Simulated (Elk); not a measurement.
# Li2CoCl4: moments or none, part 2 of 2

Wanted: the moments of Li2CoCl4 and the energy gained by spin polarisation.

Elk 11.2.3 (patched build); PBE with U = 3.50 eV on Co d; all-electron APW+lo, Dirac cores, scalar-relativistic bands.

So far. Step 2 (Start 1: ferro +): After 33 cycles the largest moment stands at 2.71 μB.

**3. Start 2: no spin polarisation**

A run without seeds gives the energy of the state without moments.

elk.in

```
tasks
  0

xctype
  20

rgkmax
  7.0

nempty
  8

swidth
  0.001837

epsengy
  1e-05

maxscl
  100

lmaxi
  3

lmaxo
  10

lmaxapw
  10

sppath
  './'

avec
  6.83933787289 -9.28907705910 0.00000000000
  6.83933787289 9.28907705910 0.00000000000
  0.00000000000 0.00000000000 6.78313428100

atoms
  3
  'Li.in'
  2
  0.5000000000 0.0000000000 0.5000000000   0.000000 0.000000 0.000000
  0.0000000000 0.5000000000 0.5000000000   0.000000 0.000000 0.000000
  'Co.in'
  1
  0.0000000000 0.0000000000 0.0000000000   0.000000 0.000000 0.000000
  'Cl.in'
  4
  0.7713001700 0.7713001700 0.5000000000   0.000000 0.000000 0.000000
  0.7664696000 0.2335304000 0.0000000000   0.000000 0.000000 0.000000
  0.2286998300 0.2286998300 0.5000000000   0.000000 0.000000 0.000000
  0.2335304000 0.7664696000 0.0000000000   0.000000 0.000000 0.000000

ngridk
  6 6 6

dft+u
  1 1
  2 2 0.128623 0.000000
```

Run with:

```
> OMP_NUM_THREADS=4 elk
```

Numbers of over 12 decimals in the logs are rounded to 6 here.

Output:

```text
Warning(init1): few empty states an atom for a second variation :    8.000000000
 they are its basis, with spin, DFT+U, afieldc (12 by default), in Hartree-Fock and RDMFT; 30 and more for pressures
Warning(gndstate): core states of species 2 leak from the muffin-tin :   0.1094222807E-02

--- INFO.OUT ---
┌─────────────────────────┐
│ Elk code version 11.2.3 │
└─────────────────────────┘

All units are atomic (Hartree, Bohr, etc.)

┌─────────────────────────────────────────────────┐
│ Ground-state run starting from atomic densities │
└─────────────────────────────────────────────────┘

Lattice vectors :
   6.839337873      -9.289077059       0.000000000
   6.839337873       9.289077059       0.000000000
   0.000000000       0.000000000       6.783134281

Species : 1 (Li)
 parameters loaded from : Li.in
 name : lithium
 nuclear charge    :   -3.000000000
 electronic charge :    3.000000000
 atomic mass :    12652.66898
 muffin-tin radius :    1.800000000
 number of radial points in muffin-tin :    593
 inner part over the whole radius :   0.9806707936E-02
 number on inner part of muffin-tin    :    401
 approximate nuclear radius :   0.4000070961E-04
 number of mesh points to nuclear radius :    148
 atomic positions (lattice), magnetic fields (Cartesian) :
  1 :   0.50000000  0.00000000  0.50000000    0.00000000  0.00000000  0.00000000
  2 :   0.00000000  0.50000000  0.50000000    0.00000000  0.00000000  0.00000000

Species : 2 (Co)
 parameters loaded from : Co.in
 name : cobalt
 nuclear charge    :   -27.00000000
 electronic charge :    27.00000000
 atomic mass :    107428.6517
 muffin-tin radius :    2.237511528
 number of radial points in muffin-tin :    993
 inner part over the whole radius :   0.9890610007E-02
 number on inner part of muffin-tin    :    699
 approximate nuclear radius :   0.7243775530E-04
 number of mesh points to nuclear radius :    335
 atomic positions (lattice), magnetic fields (Cartesian) :
  1 :   0.00000000  0.00000000  0.00000000    0.00000000  0.00000000  0.00000000

Species : 3 (Cl)
 parameters loaded from : Cl.in
 name : chlorine
 nuclear charge    :   -17.00000000
 electronic charge :    17.00000000
 atomic mass :    64626.86550
 muffin-tin radius :    2.051052234
 number of radial points in muffin-tin :    793
 inner part over the whole radius :   0.9819045439E-02
 number on inner part of muffin-tin    :    553
 approximate nuclear radius :   0.6305718926E-04
 number of mesh points to nuclear radius :    254
 atomic positions (lattice), magnetic fields (Cartesian) :
  1 :  -0.22869983 -0.22869983  0.50000000    0.00000000  0.00000000  0.00000000
  2 :  -0.23353040  0.23353040  0.00000000    0.00000000  0.00000000  0.00000000
  3 :   0.22869983  0.22869983  0.50000000    0.00000000  0.00000000  0.00000000
  4 :   0.23353040 -0.23353040  0.00000000    0.00000000  0.00000000  0.00000000

Total number of atoms per unit cell :    7
Total muffin-tin volume :    240.3511003
 ratio of muffin-tin to unit cell volume :   0.2788682554

Spin treatment :
 spin-unpolarised

Number of Bravais lattice symmetries :    8
Number of crystal symmetries         :    8
Crystal has inversion symmetry
Real symmetric eigensolver will be used

k-point grid :      6     6     6
k-point offset :    0.000000000       0.000000000       0.000000000
k-point set is reduced with full crystal symmetry group
Total number of k-points :       52

Muffin-tin radius times maximum |G+k| :    7.000000000
 using average radius
Maximum |G+k| for APW functions       :    3.489600873
Maximum (1/2)|G+k|²                   :    6.088657128
Maximum |G| for potential and density :    12.00000000
Constant for pseudocharge density :    7
 order of it for each species :   14  14  14
 order of it for pair densities of each species (exact exchange by exxq0 0: 18) :    7  12  10
Radial integration step length :    1

G-vector grid sizes :     45    45    27
Number of G-vectors :    25085

Maximum angular momentum used for
 APW functions            :   10
 outer part of muffin-tin :   10
 inner part of muffin-tin :    3

Number of empty states         :     56
Total number of valence states :     81
Total number of core states    :     52

Third-order local-orbitals added for an l without core states : T
Total number of local-orbitals :     60

Exchange-correlation functional :     20     0     0
 Perdew-Burke-Ernzerhof, Phys. Rev. Lett. 77, 3865 (1996)
 gradient requirement :    1
 generalised gradient approximation (GGA)

DFT+U calculation
 fully localised limit (FLL)
 see Phys. Rev. B 52, R5467 (1995)
 species : 2 (Co), l = 2, U =   0.12862300, J =   0.00000000

Smearing type :    3
 Fermi-Dirac
Smearing width :   0.1837000000E-02
Effective electronic temperature (K) :    580.0787206

Mixing type :    3
 Broyden mixing, J. Phys. A: Math. Gen. 17, L317 (1984)

Kohn-Sham potential initialised from atomic data

┌──────────────────────────────┐
│ Self-consistent loop started │
└──────────────────────────────┘

┌─────────────────┐
│ Loop number : 1 │
└─────────────────┘

Energies :
 Fermi                       :     0.35621739072875E-02
 sum of occupied eigenvalues :     -1868.7941477910
 electron kinetic            :      3287.2059205941
 core electron kinetic       :      3058.8691406768
 Coulomb                     :     -6366.5734957422
 Coulomb potential           :     -4907.6750250671
 nuclear-nuclear             :     -427.76572221087
 electron-nuclear            :     -6978.8810504090
 Hartree                     :      1040.0732768777
 Madelung                    :     -3912.7359832087
 xc potential                :     -248.32504331804
 exchange                    :     -172.54444319687
 correlation                 :     -4.112474
 DFT+U                       :     0.393238
 electron entropic           :    -0.18720613227029E-02
 total energy                :     -3255.6331264489

Density of states at Fermi energy :    178.1545434
 (states/Hartree/unit cell)

Estimated indirect band gap :   0.2184930040E-03
 from k-point 37 to k-point 45
Estimated direct band gap   :   0.7384665723E-02
 at k-point 28

Charges :
 core                        :    52.00000000
 valence                     :    49.00000000
 interstitial                :    10.02433331
 muffin-tins (core leakage)
  species : 1 (Li)
   atom 1                    :    2.109983762     (   0.000000000    )
   atom 2                    :    2.109983762     (   0.000000000    )
  species : 2 (Co)
   atom 1                    :    26.09587933     (  0.1058187932E-02)
  species : 3 (Cl)
   atom 1                    :    15.10586133     (  0.4644722215E-04)
   atom 2                    :    15.22404859     (  0.4652816361E-04)
   atom 3                    :    15.10586133     (  0.4644722215E-04)
   atom 4                    :    15.22404859     (  0.4652816361E-04)
 total in muffin-tins        :    90.97566669
 total calculated charge     :    100.9987528
 total charge                :    101.0000000
 error                       :   0.1247234679E-02

[... earlier loops left out ...]

┌──────────────────┐
│ Loop number : 29 │
└──────────────────┘

Energies :
 Fermi                       :     0.138828
 sum of occupied eigenvalues :     -1856.8474331569
 electron kinetic            :      3284.4092194222
 core electron kinetic       :      3058.0853920557
 Coulomb                     :     -6363.1749882179
 Coulomb potential           :     -4912.9393386441
 nuclear-nuclear             :     -427.76572221087
 electron-nuclear            :     -6966.6969518521
 Hartree                     :      1031.2876858451
 Madelung                    :     -3906.7053188958
 xc potential                :     -228.31731393494
 exchange                    :     -172.24229668346
 correlation                 :     -4.102025
 DFT+U                       :     0.377143
 electron entropic           :    -0.17252141716216E-02
 total energy                :     -3254.7346721179

Density of states at Fermi energy :    164.8088105
 (states/Hartree/unit cell)

Estimated indirect band gap :   0.1078462184E-03
 from k-point 26 to k-point 37
Estimated direct band gap   :   0.1211373250E-01
 at k-point 26

Charges :
 core                        :    52.00000000
 valence                     :    49.00000000
 interstitial                :    10.07977243
 muffin-tins (core leakage)
  species : 1 (Li)
   atom 1                    :    2.111654760     (   0.000000000    )
   atom 2                    :    2.111654760     (   0.000000000    )
  species : 2 (Co)
   atom 1                    :    25.66219459     (  0.1094222807E-02)
  species : 3 (Cl)
   atom 1                    :    15.24437884     (  0.4662363762E-04)
   atom 2                    :    15.27298289     (  0.4680484494E-04)
   atom 3                    :    15.24437884     (  0.4662363762E-04)
   atom 4                    :    15.27298289     (  0.4680484494E-04)
 total in muffin-tins        :    90.92022757
 total calculated charge     :    100.9987161
 total charge                :    101.0000000
 error                       :   0.1283895117E-02

┌──────────────────────────────┐
│ Self-consistent loop stopped │
└──────────────────────────────┘

Warning : core states of species 2 leak from the muffin-tin :   0.1094222807E-02

Wrote STATE.OUT
```

Elapsed: 5.7 min, on 4 threads of Intel Xeon 6975P-C (Granite Rapids), shared host; peak memory 0.65 GiB; 22 min of CPU time.

Numbers from this step:

```
density of states at the Fermi level : 6.057 states/eV/cell
final state                          : non-magnetic (no spin polarisation)
```

It lies 877 meV a seeded atom over the first start.

**4. Energies of the orders**

These are free energies at a smearing of 0.05 eV, so its entropy term is in the differences. They are divided by the number of seeded atoms, so that cells of unlike size compare.

Orders:

```tsv
start	final state	typed order kept	energy over the lowest (meV a seeded atom)	largest sphere moment (μB)	net moment (μB a primitive cell)	DOS at the Fermi level (states/eV a primitive cell)	mesh matched	CPU time (s)
ferro +	ferromagnetic	yes	0	2.706	3	0	yes	10223
no spin polarisation	non-magnetic	-	876.6	0	0	6.057	yes	1334
```

**5. Outcome**

```
lower run                               : with moments
largest site moment                     : 2.71 μB
run without spin seeds, over the lowest : 877 meV a seeded atom
```

**Reading.** The crystal holds moments, up to 2.71 μB, and gains 877 meV a seeded atom by them. Under a U a spinless open shell is left with part-filled orbitals, which the U penalises, so its energy is no clean measure of what the moments gain. No antiferromagnetic order was tried, so the session says nothing on how the moments order. Under a U a part-filled d shell can order its orbitals; no such lower state was searched for, and the cell's symmetry can forbid it.

[Logs and program files are shortened in this print: banners, set-up blocks, solver, clock and traceback lines can be left out without a mark of their own.]

[Logs are printed without paths, hosts, clocks, repeated set-up lines and the standing remarks that a program may print on its own settings, such as how far it seeks lower states.]

[Hosts, paths, dates, database ids (printed as entryN), source tags and the programs' standing remarks are cut or masked in the printed files.]

[Where a cell is said to come from a database of computed structures, the database is the Materials Project.]
